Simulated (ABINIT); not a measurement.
Li2O (Fm-3m), treated twice.

```xyz
3
Lattice="0.0000 2.3050 2.3050 2.3050 0.0000 2.3050 2.3050 2.3050 0.0000" Properties=species:S:1:pos:R:3 pbc="T T T"
Li    1.1525    1.1525    1.1525
Li    3.4575    3.4575    3.4575
O     0.0000    0.0000    0.0000
```

The cell and positions come from the Crystallography Open Database and are kept as given unless a step says otherwise.

The first (ABINIT, G0W0 on LDA, norm-conserving files, 4×4×4 mesh, 35 bands, screening to 130.6 eV, Godby-Needs plasmon pole) moved the gap on the mesh from 4.84 eV to 7.26 eV.

What gap does the second give (ABINIT, evGW0 on LDA, norm-conserving files, 4×4×4 mesh, 35 bands, screening to 130.6 eV, Godby-Needs plasmon pole, carried to self-consistency)?

7.67 eV, that is +0.41 eV from the first. Updating the levels in G widens the gap a little.

The 4×4×4 mesh is coarse for this cell, which bears on the long-range parts of exchange and screening.

Wall times in the study that this comes from, which may hold more runs than are used here (ABINIT, LDA, Li2O, 3 atoms, cutoff 36 Ha), all on 4 MPI ranks of Arm Neoverse V1, shared host:

| run | k-mesh | bands | screening cutoff | frequencies | runs | wall time |
| --- | --- | --- | --- | --- | --- | --- |
| SCF | 8×8×8 | – | – | – | 1 | 6.8 s |
| states at fixed density | 4×4×4 | 39 | – | – | 1 | 4 s |
| screening | 4×4×4 | 35 | 4.8 Ha | plasmon pole | 1 | 4 s |
| G0W0 self-energy | 4×4×4 | 35 | 4.8 Ha | plasmon pole | 1 | 2.5 s |
| evGW0 self-energy, one cycle | 4×4×4 | 35 | 4.8 Ha | plasmon pole | 3 | 9.3 to 9.4 s each |

Each time is that of one step. Some steps read the files of earlier runs, which need not all be listed here.

[Paths, hosts, dates, memory and timing lines, banners, echoed tables and standing remarks are left out of the program output.]

[Logs are printed without paths, hosts, clocks, repeated set-up lines and the standing remarks that a program may print on its own settings, such as how far it seeks lower states.]

[Runs of the session that timed out or met a known fault of the program may be left out.]

[Hosts, paths, dates, database ids (printed as entryN), source tags and the programs' standing remarks are cut or masked in the printed files.]

[G0W0 gaps are taken among the corrected bands and points alone; a level outside them can change the order at an edge.]

[Where the unnamed code stands beside ABINIT at settings called matched, ABINIT's density can come from a denser mesh and the files from another edition; pairs whose starting gaps differed by over 0.03 eV were left out, so agreement reads better than it is.]
